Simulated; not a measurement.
## BP (F-43m): how ε∞ follows the gap

The empty bands of BP (F-43m) are shifted up rigidly by Δ, and ε∞ is computed for each shift.

It takes space group F-43m (No. 216, cubic). The conventional cell has a = 4.538 Å, b = 4.538 Å, c = 4.538 Å, α = 90.00°, β = 90.00°, γ = 90.00°. P on site c is surrounded by 4 B at 1.97 Å. B on site a is surrounded by 4 P at 1.97 Å.

Method: PBE, independent particles, k-mesh 8×8×8 with interpolation inside its cells, Gaussian parameter 0.1 eV.

Launch of the response step: `dft run input.yaml --threads 4 --pin off --max-ram 8192MiB --backend cpu --events-out ev --progress --plain --runs-dir out`. The series took 27 s in all, on 4 threads of AMD EPYC (Zen 3) (shared host).

```
Δ (eV)     ε∞
  0.00  9.492
  0.40  8.966
  0.80  8.505
  1.20  8.095
  1.60  7.731
  2.00      ?
```

With one effective transition at E₀ and fixed dipole strength, ε∞ − 1 = A/(E₀ + Δ), so 1/(ε∞ − 1) is linear in Δ.

Working, on the rows shown:

| x = Δ (eV) | y = 1/(ε∞ − 1) |
| --- | --- |
| 0 | 0.117758 |
| 0.4 | 0.125534 |
| 0.8 | 0.133245 |
| 1.2 | 0.140944 |
| 1.6 | 0.148566 |

Means: x̄ = 0.8, ȳ = 0.13321. Σ(x − x̄)(y − ȳ) = 0.03081, Σ(x − x̄)² = 1.6. Slope = 0.03081 / 1.6 = 0.01926; intercept = ȳ − slope · x̄ = 0.1178. Turned back into ε∞, the line misses the rows shown by at most 0.0033.

What does the fit predict for the withheld row, and how well does it do?

At x = 2 the line gives y = 0.15632, that is 7.397. The run gave 7.403, so the extrapolation is off by 0.0058, 0.3 % of the range in the table.

Refitted with all rows, the slope is 0.01921 and the intercept 0.11783. These give E₀ = intercept/slope = 6.1 eV, far above the least direct gap of 3.40 eV: most of the screening comes from transitions well over the edge. Over the first step ε∞ falls by 14 % per eV. Excitons are left out and so are local fields; PBE gaps are as a rule too small.

[Logs are printed without paths, hosts, clocks, repeated set-up lines and the standing remarks that a program may print on its own settings, such as how far it seeks lower states.]
